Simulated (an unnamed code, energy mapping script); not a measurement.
# NaNiO2: exchange couplings from total energies

Wanted: the magnetic order of NaNiO2, its couplings and an estimate of its ordering temperature, by PBE+U (7.2 eV).

Program: the unnamed code. Level of theory: PBE with U = 7.2 eV on Ni d, ortho-atomic projectors; plane waves, U on orthogonalised atomic orbitals unless named otherwise, collinear spin, no spin–orbit coupling. Results are calculated unless marked as measured.

## 1. The structure

The structure is monoclinic, space group C2/m (No. 12). Conventional cell: a = 5.330 Å, b = 2.860 Å, c = 5.590 Å, α = 90.00°, β = 110.50°, γ = 90.00°. Nearest to Na lie 6 O at 2.29 to 2.34 Å. Ni has 6 O at 1.95 to 2.17 Å nearest. Nearest to O lie 3 Ni at 1.95 to 2.17 Å and 3 Na at 2.29 to 2.34 Å. Farther neighbours and most contacts between anions are not listed.

The U corrects the self-interaction that lets semilocal functionals spread d and f electrons too far. Its value here is typed, not computed.

## 2. A run to fix the orbital filling

A corrected shell can settle in several orbital fillings. One parallel run, with an occupation width a fifth wider than the orders use, therefore is to supply the occupation matrices. All orders start from them.

Contents of input.yaml:

```yaml
crystal:
  lattice:
    - [2.665, -1.43, 0.0]
    - [2.665, 1.43, 0.0]
    - [-1.957659261, 0.0, 5.235997538]
  atoms:
    - { symbol: Na, position: [0.5, 0.5, 0.5] }
    - { symbol: Ni, position: [0.0, 0.0, 0.0], spin: 2.0 }
    - { symbol: O, position: [0.278, 0.278, 0.795] }
    - { symbol: O, position: [0.722, 0.722, 0.205] }
magnetization:
  spin_polarized: true
kpoints:
  mp_grid: { grid: [9, 9, 4] }
hamiltonian:
  xc: pbe
  hubbard:
    sites: [{ species: Ni, l: d, u_eff: 7.2 }]
    projectors: ortho-atomic
scf:
  occupations: { method: fermi_dirac, width: 0.06 }
output:
  eigenvalues: true
```

Run with:

```bash
$ dft run input.yaml --threads 4 --pin off --max-ram 8192MiB --backend cpu --events-out ev --progress --plain --runs-dir out
```

Numbers of over 12 decimals in the logs are rounded to 6 here.

The log of the run:

```text
Engine: dft, aarch64-unknown-linux-gnu
Pseudopotentials: kind: paw
Pseudopotential: Na, paw, valence charge 9, recommended cutoff 420 eV (normal), Na.paw
Pseudopotential: Ni, paw, valence charge 18, recommended cutoff 420 eV (normal), Ni.paw
Pseudopotential: O, paw, valence charge 6, recommended cutoff 420 eV (normal), O.paw
Functional definition: PBE
  parameter kappa = 0.804
  parameter beta = 0.066725
  exchange = pbe_x(kappa = kappa, mu = beta*pi^2/3)
  correlation = pbe_c(beta = beta)
Crystal: 4 atoms, lattice volume = 39.908 Å³
Basis set: ecut = 420 eV, 775 PW (Γ)
Bands: 25, of which v1, the nominal top of the filled ones, is band 20 counted from 1 (19 counted from 0)
Symmetry: 4 space group operations
Space group: C2/m (ITA 12), of the structure as read, at distance tolerance 3.4e-5 Å
Magnetic group: BNS 12.58 (UNI 65), of the structure as read, at distance tolerance 3.4e-5 Å
k-points: 95 of 324
Non-local potential: Na, projectors of the file, l = 0: 3, l = 1: 2, l = 2: 1
Non-local potential: Ni, projectors of the file, l = 0: 3, l = 1: 2, l = 2: 3, l = 3: 1
Non-local potential: O, projectors of the file, l = 0: 2, l = 1: 2, l = 2: 1
PAW form: soft (Blöchl's): semilocal exchange-correlation on the pseudo side does not see the compensation charge
PAW one-centre angular grid: Na, 110 points (default); XC on 64 Gauss nodes
PAW one-centre angular grid: Ni, 590 points (default); XC on 64 Gauss nodes
PAW one-centre angular grid: O, 110 points (default); XC on 64 Gauss nodes
Initial density: superposition of atomic densities (chi_scale 0.1, normalization cell, long waves kept (reshape's long-wave potential 0.10 eV rms))
Starting moments: Σ|m| = 2 μB on 1 of 4 sites
Initial wavefunctions: pseudopotential atomic-orbital guess
Functional: x = pbe(κ = 0.804, μ = 0.219515), c = pbe(β = 0.066725)
SCF iter   1: F=—  HF=-8459.699642 eV  |F-HF|=—  |Δ(HF+E_count)|=         —  Δρ=2.63e-1 (↑7.55e-2 ↓2.63e-1)  dr2=3.14e1  dr2_m=4.03e0  M=0.908 μB ∫|m|=0.921 μB  β_m=0.30  ethr=3.10e-3  ⟨swp⟩=5.4  Hψ=18217  notcnv=0
preconditioner: auto → Kerker (q_TF=auto, 2.718 Å⁻¹)  [metal: Δε(μ)=0.007 eV  Ē_g=18.093 eV  σ=0.060 eV  W_gap=0.03  n_scr=16 (ndim 8)  ℏωp=31.7 eV  f_vac=0.000  D(μ)=2.74/eV (n_scr^D=28)]
spin=Collinear: Kerker preconditioning applied to the charge; magnetization (m = ρ↑ − ρ↓) channel mixes plain (no charge-response kernel on spin).
SCF iter   2: F=—  HF=-8456.458171 eV  |F-HF|=—  |Δ(HF+E_count)|=    3.24e0  Δρ=5.29e-2 (↑5.18e-2 ↓5.29e-2)  dr2=1.76e0  dr2_m=1.67e-1  M=1.447 μB ∫|m|=1.502 μB  β_m=0.30  ethr=3.10e-3  ⟨swp⟩=3.3  Hψ=12247  notcnv=0  defer=4
[...]
SCF iter  20: F=-8457.983245 eV  HF=-8457.983245 eV  |F-HF|=1.01e-8  |Δ(HF+E_count)|=   1.24e-7  Δρ=4.96e-6 (↑3.78e-6 ↓4.96e-6)  dr2=1.98e-8  dr2_m=2.22e-9  M=1.000 μB ∫|m|=1.844 μB  ethr=6.77e-11  ⟨swp⟩=1.6  Hψ=13322  notcnv=0
SCF 1 converged in 20 iterations: F = -8457.983245 eV  dr2 = 1.98e-8
[...]
Symmetry: 2 space group operations
k-points: 163 of 324
[...]
Starting moments: Σ|m| = 2 μB on 1 of 4 sites; this step starts from the density that it was given
[...]
spin=Collinear: Kerker preconditioning applied to the charge; magnetization (m = ρ↑ − ρ↓) channel mixes plain (no charge-response kernel on spin).
an SCF along what the orbitals of the run's state read of its open shells (or to have them read: on a GPU, or by another smearing), with 2 of the crystal's symmetry operations given up (163 k-points in place of 95), reached no lower state that the run goes on to. This is no proof of a minimum
the search or the solves at the SCF's close seem to have found levels that the self-consistency loop had missed (the run counts 2). By its estimate they hold under 1e-12 electrons; where the run keeps them, the occupations were computed again with them
SCF converged after 20 iterations
an eigenvalue changed by more than its tolerance at an iteration that met the thresholds in force, so the SCF went on 1 time: the last check found none over its tolerance
Magnetization: 1.0000 μB (20.0000 up, 19.0000 down)
Absolute magnetization: 1.8465 μB (∫|ρ↑−ρ↓|, with the PAW one-centre terms)
Spin contamination: 0.3088 ħ² per cell (⟨S²⟩ above its minimum at these occupations)
Per-site moments (μB) at R_I (Å): [(0.000220563, 0.945011), (1.328779, 0.805007), (-0.178239, 0.805007), (-0.178239, 0.805007)]
Free energy (F): -8457.983245 eV
Harris-Foulkes:  -8457.983245 eV  (|F-HF|=1.01e-8)
Internal energy: -8457.973381 eV  (E = F + TS)
E sigma→0 (E₀):  -8457.978313 eV
Entropy (-TS):   -0.009864 eV (-2.466 meV/atom)
Fermi energy:    8.816657 eV
--- Per-component energies (eV) ---
  E_band       = -614.897723
  E_kinetic    = 746.466292
  E_local      = -6195.688707  (includes V_loc(G=0)·N_el)
  E_nonlocal   = 846.783196
  E_hartree    = 2493.325930
  E_xc         = -270.547291
  E_vxc        = -346.664484  (∫ρ·V_xc dr)
  E_hubbard    = 1.851634  (on-site DFT+U / exact-exchange correction)
  E_vhub       = -25.979859  (the Hubbard potential's part of the band-sum identity)
  E_paw        = -2204.348473  (= ΣΔE_a)
  E_vpaw       = -626.463419  (= ΣTr[D̂ρ^β])
  E_aug_tail   = 0.005146  (compensation charges beyond the density's cutoff)
  E_ewald      = -3875.821109
  E_smearing   = -0.009864  (= −TS)
  E_closure    = -0.000000  (closes the sum)
  Σ components = -8457.983245   (vs F -8457.983245, Δ=0.00e0)
--- Band table (eV; the first three rows and the last of 190) ---
  k-point 0 ↑: bands = [... 16 lower, 7.8213, 8.0147, 8.1063, 8.9269, 9.7602, 13.3964, 17.1737, 19.4464, ... 1 higher]
  k-point 1 ↑: bands = [... 16 lower, 7.3184, 7.9787, 8.0570, 8.9700, 9.7964, 14.1388, 16.8237, 19.2527, ... 1 higher]
  k-point 2 ↑: bands = [... 16 lower, 6.5130, 7.9441, 8.0158, 9.0081, 9.8310, 15.5902, 15.6696, 19.1258, ... 1 higher]
  k-point 94 ↓: bands = [... 16 lower, 6.5327, 6.7892, 7.0497, 12.1238, 12.5206, 18.5247, 19.1167, 19.9452, ... 1 higher]
Occupation matrices written to <dir>
```

It took 7.5 s on 4 threads of Arm Neoverse V2, shared host; peak memory 0.8 GiB; 27 s of CPU time.

Reading the cycles: dr2 is the Hartree energy of the density residual (eV), the measure of convergence; HF is the Harris–Foulkes estimate of the energy, which meets the free energy F at convergence.

Numbers from this step:

```
final state                       : ferromagnetic
electrons in the corrected shells : 8.245 e
largest moment                    : 1.329 μB
```

## 3. Parallel start in cell A (8 atoms)

The parallel order is the zero of energy for this cell and mesh.

Contents of input.yaml:

```yaml
crystal:
  lattice:
    - [2.665, -1.43, 0.0]
    - [-2.665, -4.29, 0.0]
    - [-0.707340739, 1.43, -5.235997538]
  atoms:
    - { symbol: Na, position: [0.25, 0.75, 0.5] }
    - { symbol: Na, position: [0.75, 0.25, 0.5] }
    - { symbol: Ni, position: [0.0, 0.0, 0.0], spin: 2.0 }
    - { symbol: Ni, position: [0.5, 0.5, 0.0], spin: 2.0 }
    - { symbol: O, position: [0.622, 0.861, 0.205] }
    - { symbol: O, position: [0.122, 0.361, 0.205] }
    - { symbol: O, position: [0.878, 0.639, 0.795] }
    - { symbol: O, position: [0.378, 0.139, 0.795] }
magnetization:
  spin_polarized: true
kpoints:
  mp_grid: { grid: [8, 5, 4] }
hamiltonian:
  xc: pbe
  hubbard:
    sites:
      - { species: Ni, l: d, u_eff: 7.2 }
      - { site: 2, l: d, u_eff: 7.2, starting_ns: [{ spin: up, occupation_matrix: ni2_major }, { spin: down, occupation_matrix: ni2_minor }] }
      - { site: 3, l: d, u_eff: 7.2, starting_ns: [{ spin: up, occupation_matrix: ni2_major }, { spin: down, occupation_matrix: ni2_minor }] }
    projectors: ortho-atomic
    occupation_matrices:
      ni2_major:
        matrix:
          - [0.998, -0.001, 0.0, 0.0, 0.0]
          - [-0.001, 0.992, 0.0, -0.005, 0.0]
          - [0.0, 0.0, 0.873, 0.0, 0.081]
          - [0.0, -0.005, 0.0, 0.993, 0.0]
          - [0.0, 0.0, 0.081, 0.0, 0.945]
      ni2_minor:
        matrix:
          - [0.996, 0.034, 0.0, 0.027, 0.0]
          - [0.034, 0.492, 0.0, -0.403, 0.0]
          - [0.0, 0.0, 0.522, 0.0, 0.339]
          - [0.027, -0.403, 0.0, 0.677, 0.0]
          - [0.0, 0.0, 0.339, 0.0, 0.757]
scf:
  occupations: { method: fermi_dirac, width: 0.05 }
output:
  eigenvalues: true
```

The log of the run:

```text
[...]
Crystal: 8 atoms, lattice volume = 79.816 Å³
Basis set: ecut = 420 eV, 1561 PW (Γ)
Bands: 50, of which v1, the nominal top of the filled ones, is band 39 counted from 1 (38 counted from 0)
Symmetry: 4 space group operations
[...]
k-points: 82 of 160
[...]
Starting moments: Σ|m| = 4 μB on 2 of 8 sites
[...]
SCF iter   1: F=—  HF=-16919.854604 eV  |F-HF|=—  |Δ(HF+E_count)|=         —  Δρ=1.71e-1 (↑7.14e-2 ↓1.71e-1)  dr2=2.90e1  dr2_m=2.90e0  M=2.012 μB ∫|m|=2.372 μB  β_m=0.30  ethr=3.10e-3  ⟨swp⟩=5.9  Hψ=27958  notcnv=0  defer=19
[...]
SCF iter  16: F=-16915.964777 eV  HF=-16915.964777 eV  |F-HF|=7.60e-9  |Δ(HF+E_count)|=   4.85e-8  Δρ=3.98e-6 (↑2.69e-6 ↓3.98e-6)  dr2=5.84e-9  dr2_m=5.04e-9  M=2.000 μB ∫|m|=3.682 μB  ethr=1.28e-10  ⟨swp⟩=8.8  Hψ=30958  notcnv=0
SCF 1 converged in 16 iterations: F = -16915.964777 eV  dr2 = 5.84e-9
[...]
SCF converged after 16 iterations
Magnetization: 2.0000 μB (40.0000 up, 38.0000 down)
Absolute magnetization: 3.6872 μB (∫|ρ↑−ρ↓|, with the PAW one-centre terms)
[...]
Per-site moments (μB) at R_I (Å): [(0.00017133, 0.945011), (0.00017133, 0.945011), (1.326531, 0.805007), (1.326531, 0.805007), (-0.177088, 0.805007), (-0.177088, 0.805007), (-0.177088, 0.805007), (-0.177088, 0.805007)]
Free energy (F): -16915.964777 eV
[...]
Internal energy: -16915.953382 eV  (E = F + TS)
E sigma→0 (E₀):  -16915.959079 eV
Entropy (-TS):   -0.011396 eV (-1.424 meV/atom)
Fermi energy:    8.821393 eV
[...]
--- Specified on-site occupations, and those of the state reported ---
  electrons in the specified blocks: 16.4900 specified, 16.4905 found
  site 3 (l=d) ↑: largest change of an orbital's occupation 0.0019; electrons 4.8010 specified, 4.8005 found; spectral distance 0.0020
[...]
site 2 (l=d) ↓: largest change of an orbital's occupation 0.0009; electrons 3.4440 specified, 3.4448 found; spectral distance 0.0010
[...]
--- Band table (eV; the first three rows and the last of 164) ---
  k-point 0 ↑: bands = [... 35 lower, 7.8214, 8.0145, 8.1055, 8.5723, 8.9255, 9.2462, 9.7623, 13.3966, ... 7 higher]
  k-point 1 ↑: bands = [... 35 lower, 7.3184, 7.9785, 8.0562, 8.6521, 8.9685, 9.3000, 9.7986, 14.1390, ... 7 higher]
  k-point 2 ↑: bands = [... 35 lower, 7.0329, 7.9439, 8.0150, 8.7216, 9.0067, 9.3663, 9.8332, 15.5904, ... 7 higher]
  k-point 81 ↓: bands = [... 35 lower, 6.8748, 7.2538, 7.2944, 12.0919, 12.2272, 12.5284, 12.5415, 17.6514, ... 7 higher]
Occupation matrices written to <dir>
```

Run time: 11 s. Hardware: 4 threads; peak memory 0.79 GiB.

Spin moment in the sphere by atom:

| atom | spin moment in the sphere (μB) |
| --- | --- |
| Na1 | 0.00 |
| Na2 | 0.00 |
| Ni3 | 1.33 |
| Ni4 | 1.33 |
| O5 | -0.18 |
| O6 | -0.18 |
| O7 | -0.18 |
| O8 | -0.18 |

The run ends ferromagnetic.

## 4. Order 2: compensated +−, cell A of 8 atoms

This order reverses 2 of the 2 neighbours at 2.86 Å, 2 of the 4 neighbours at 3.02 Å and 2 of the 4 neighbours at 5.47 Å, counted for an average magnetic atom.

Edit input.yaml of step 3 so:

```diff
@@ -9,3 +9,3 @@
     - { symbol: Ni, position: [0.0, 0.0, 0.0], spin: 2.0 }
-    - { symbol: Ni, position: [0.5, 0.5, 0.0], spin: 2.0 }
+    - { symbol: Ni, position: [0.5, 0.5, 0.0], spin: -2.0 }
     - { symbol: O, position: [0.622, 0.861, 0.205] }
@@ -24,3 +24,3 @@
       - { site: 2, l: d, u_eff: 7.2, starting_ns: [{ spin: up, occupation_matrix: ni2_major }, { spin: down, occupation_matrix: ni2_minor }] }
-      - { site: 3, l: d, u_eff: 7.2, starting_ns: [{ spin: up, occupation_matrix: ni2_major }, { spin: down, occupation_matrix: ni2_minor }] }
+      - { site: 3, l: d, u_eff: 7.2, starting_ns: [{ spin: up, occupation_matrix: ni2_minor }, { spin: down, occupation_matrix: ni2_major }] }
     projectors: ortho-atomic
```

The log of the run:

```text
[...]
Crystal: 8 atoms, lattice volume = 79.816 Å³
Basis set: ecut = 420 eV, 1561 PW (Γ)
Bands: 50, of which v1, the nominal top of the filled ones, is band 39 counted from 1 (38 counted from 0)
Symmetry: 2 space group operations
[...]
k-points: 82 of 160
[...]
Starting moments: Σ|m| = 4 μB on 2 of 8 sites
Starting magnetic order: antiferromagnet; a translation exchanges its spin sublattices: spin-degenerate at every k-point
[...]
SCF iter   1: F=—  HF=-16919.820247 eV  |F-HF|=—  |Δ(HF+E_count)|=         —  Δρ=1.31e-1 (↑1.31e-1 ↓1.31e-1)  dr2=2.91e1  dr2_m=2.94e0  M=0.000 μB ∫|m|=2.386 μB  β_m=0.30  ethr=3.10e-3  ⟨swp⟩=5.8  Hψ=14092  notcnv=0  defer=9
[...]
SCF iter  19: F=-16915.914983 eV  HF=-16915.914983 eV  |F-HF|=1.08e-9  |Δ(HF+E_count)|=   2.71e-7  Δρ=3.75e-6 (↑3.75e-6 ↓3.75e-6)  dr2=2.08e-8  dr2_m=3.01e-9  M=0.000 μB ∫|m|=3.359 μB  ethr=1.28e-10  ⟨swp⟩=2.0  Hψ=11719  notcnv=0
SCF 1 converged in 19 iterations: F = -16915.914983 eV  dr2 = 2.08e-8
[...]
SCF converged after 19 iterations
Magnetization: 0.0000 μB (39.0000 up, 39.0000 down)
Absolute magnetization: 3.3848 μB (∫|ρ↑−ρ↓|, with the PAW one-centre terms)
[...]
Per-site moments (μB) at R_I (Å): [(-3.788029289176636e-17, 0.945011), (3.69318272802463e-17, 0.945011), (1.292362, 0.805007), (-1.292362, 0.805007), (0.039362, 0.805007), (-0.039362, 0.805007), (-0.039362, 0.805007), (0.039362, 0.805007)]
Free energy (F): -16915.914983 eV
[...]
Internal energy: -16915.904635 eV  (E = F + TS)
E sigma→0 (E₀):  -16915.909809 eV
Entropy (-TS):   -0.010348 eV (-1.293 meV/atom)
Fermi energy:    8.780894 eV
[...]
--- Specified on-site occupations, and those of the state reported ---
  electrons in the specified blocks: 16.4900 specified, 16.4984 found
[...]
--- Band table (eV; the first three rows and the last of 164) ---
  k-point 0 ↑: bands = [... 35 lower, 7.6355, 7.8290, 8.0458, 8.7363, 9.4457, 12.0587, 12.3748, 13.5145, ... 7 higher]
  k-point 1 ↑: bands = [... 35 lower, 7.2819, 7.7939, 7.9650, 8.7859, 9.5028, 12.0920, 12.4320, 14.1996, ... 7 higher]
  k-point 2 ↑: bands = [... 35 lower, 7.2411, 7.7596, 7.9124, 8.8311, 9.5626, 12.1264, 12.4669, 15.6401, ... 7 higher]
  k-point 81 ↓: bands = [... 35 lower, 6.9044, 6.9576, 7.2585, 8.5034, 9.4124, 12.0476, 12.5055, 17.6398, ... 7 higher]
Occupation matrices written to <dir>
```

Run time: 7.1 s. Hardware: 4 threads; peak memory 0.76 GiB; 27 s of CPU time.

Spin moment in the sphere by atom:

| atom | spin moment in the sphere (μB) |
| --- | --- |
| Na1 | 0.00 |
| Na2 | 0.00 |
| Ni3 | 1.29 |
| Ni4 | -1.29 |
| O5 | 0.04 |
| O6 | -0.04 |
| O7 | -0.04 |
| O8 | 0.04 |

The run ends antiferromagnetic, 24.64 meV a magnetic atom above the parallel order of its cell (energies taken at zero occupation width, not the printed F).

## 5. Parallel start in cell B (8 atoms)

The parallel order again, as the reference for this cell.

This run holds the same structure in another cell (a 3.024 → 2.860 Å, b 5.050 → 5.330 Å, c 5.474 → 5.590 Å, α 98.8 → 110.5°, β 103.7 → 90.0°, γ 93.6 → 90.0°).

Contents of input.yaml:

```yaml
crystal:
  lattice:
    - [0.0, -2.86, 0.0]
    - [5.33, 0.0, 0.0]
    - [-1.957659261, 0.0, 5.235997538]
  atoms:
    - { symbol: Na, position: [0.0, 0.5, 0.5] }
    - { symbol: Na, position: [0.5, 0.0, 0.5] }
    - { symbol: Ni, position: [0.0, 0.0, 0.0], spin: 2.0 }
    - { symbol: Ni, position: [0.5, 0.5, 0.0], spin: 2.0 }
    - { symbol: O, position: [0.0, 0.278, 0.795] }
    - { symbol: O, position: [0.5, 0.778, 0.795] }
    - { symbol: O, position: [0.0, 0.722, 0.205] }
    - { symbol: O, position: [0.5, 0.222, 0.205] }
magnetization:
  spin_polarized: true
kpoints:
  mp_grid: { grid: [8, 5, 4] }
hamiltonian:
  xc: pbe
  hubbard:
    sites:
      - { species: Ni, l: d, u_eff: 7.2 }
      - { site: 2, l: d, u_eff: 7.2, starting_ns: [{ spin: up, occupation_matrix: ni2_major }, { spin: down, occupation_matrix: ni2_minor }] }
      - { site: 3, l: d, u_eff: 7.2, starting_ns: [{ spin: up, occupation_matrix: ni2_major }, { spin: down, occupation_matrix: ni2_minor }] }
    projectors: ortho-atomic
    occupation_matrices:
      ni2_major:
        matrix:
          - [0.998, -0.001, 0.0, 0.0, 0.0]
          - [-0.001, 0.992, 0.0, -0.005, 0.0]
          - [0.0, 0.0, 0.873, 0.0, 0.081]
          - [0.0, -0.005, 0.0, 0.993, 0.0]
          - [0.0, 0.0, 0.081, 0.0, 0.945]
      ni2_minor:
        matrix:
          - [0.996, 0.034, 0.0, 0.027, 0.0]
          - [0.034, 0.492, 0.0, -0.403, 0.0]
          - [0.0, 0.0, 0.522, 0.0, 0.339]
          - [0.027, -0.403, 0.0, 0.677, 0.0]
          - [0.0, 0.0, 0.339, 0.0, 0.757]
scf:
  occupations: { method: fermi_dirac, width: 0.05 }
output:
  eigenvalues: true
```

The log of the run:

```text
[...]
Crystal: 8 atoms, lattice volume = 79.816 Å³
Basis set: ecut = 420 eV, 1567 PW (Γ)
Bands: 50, of which v1, the nominal top of the filled ones, is band 39 counted from 1 (38 counted from 0)
Symmetry: 8 space group operations
[...]
k-points: 55 of 160
[...]
Starting moments: Σ|m| = 4 μB on 2 of 8 sites
[...]
k-point 0 ↑: bands = [... 35 lower, 7.8207, 8.0145, 8.1062, 8.5789, 8.9268, 9.7133, 9.7598, 13.3960, ... 7 higher]
  k-point 1 ↑: bands = [... 35 lower, 7.3177, 7.9785, 8.0569, 8.3859, 8.9699, 9.7064, 9.7961, 14.1383, ... 7 higher]
  k-point 2 ↑: bands = [... 35 lower, 7.0882, 7.9439, 8.0157, 8.1879, 9.0080, 9.6994, 9.8307, 15.5896, ... 7 higher]
  k-point 54 ↓: bands = [... 35 lower, 6.8599, 7.3239, 7.3239, 12.1466, 12.1466, 12.5241, 12.5241, 17.5424, ... 7 higher]
Occupation matrices written to <dir>
[key lines of the parts left out:]
SCF converged after 16 iterations
Magnetization: 2.0000 μB (40.0000 up, 38.0000 down)
Free energy (F): -16915.967718 eV
Fermi energy:    8.818582 eV
```

Run time: 7.8 s. Hardware: 4 threads; peak memory 0.65 GiB.

The run ends ferromagnetic. For each magnetic atom its energy differs from the parallel run of the first cell by -1.69 meV, an error that one common reference would have brought in.

[end of part 1 of 2]

[Logs and program files are shortened in this print: banners, set-up blocks, solver, clock and traceback lines can be left out without a mark of their own.]

[Logs are printed without paths, hosts, clocks, repeated set-up lines and the standing remarks that a program may print on its own settings, such as how far it seeks lower states.]

[Hosts, paths, dates, database ids (printed as entryN), source tags and the programs' standing remarks are cut or masked in the printed files.]

[Where a cell is said to come from a database of computed structures, the database is the Materials Project.]
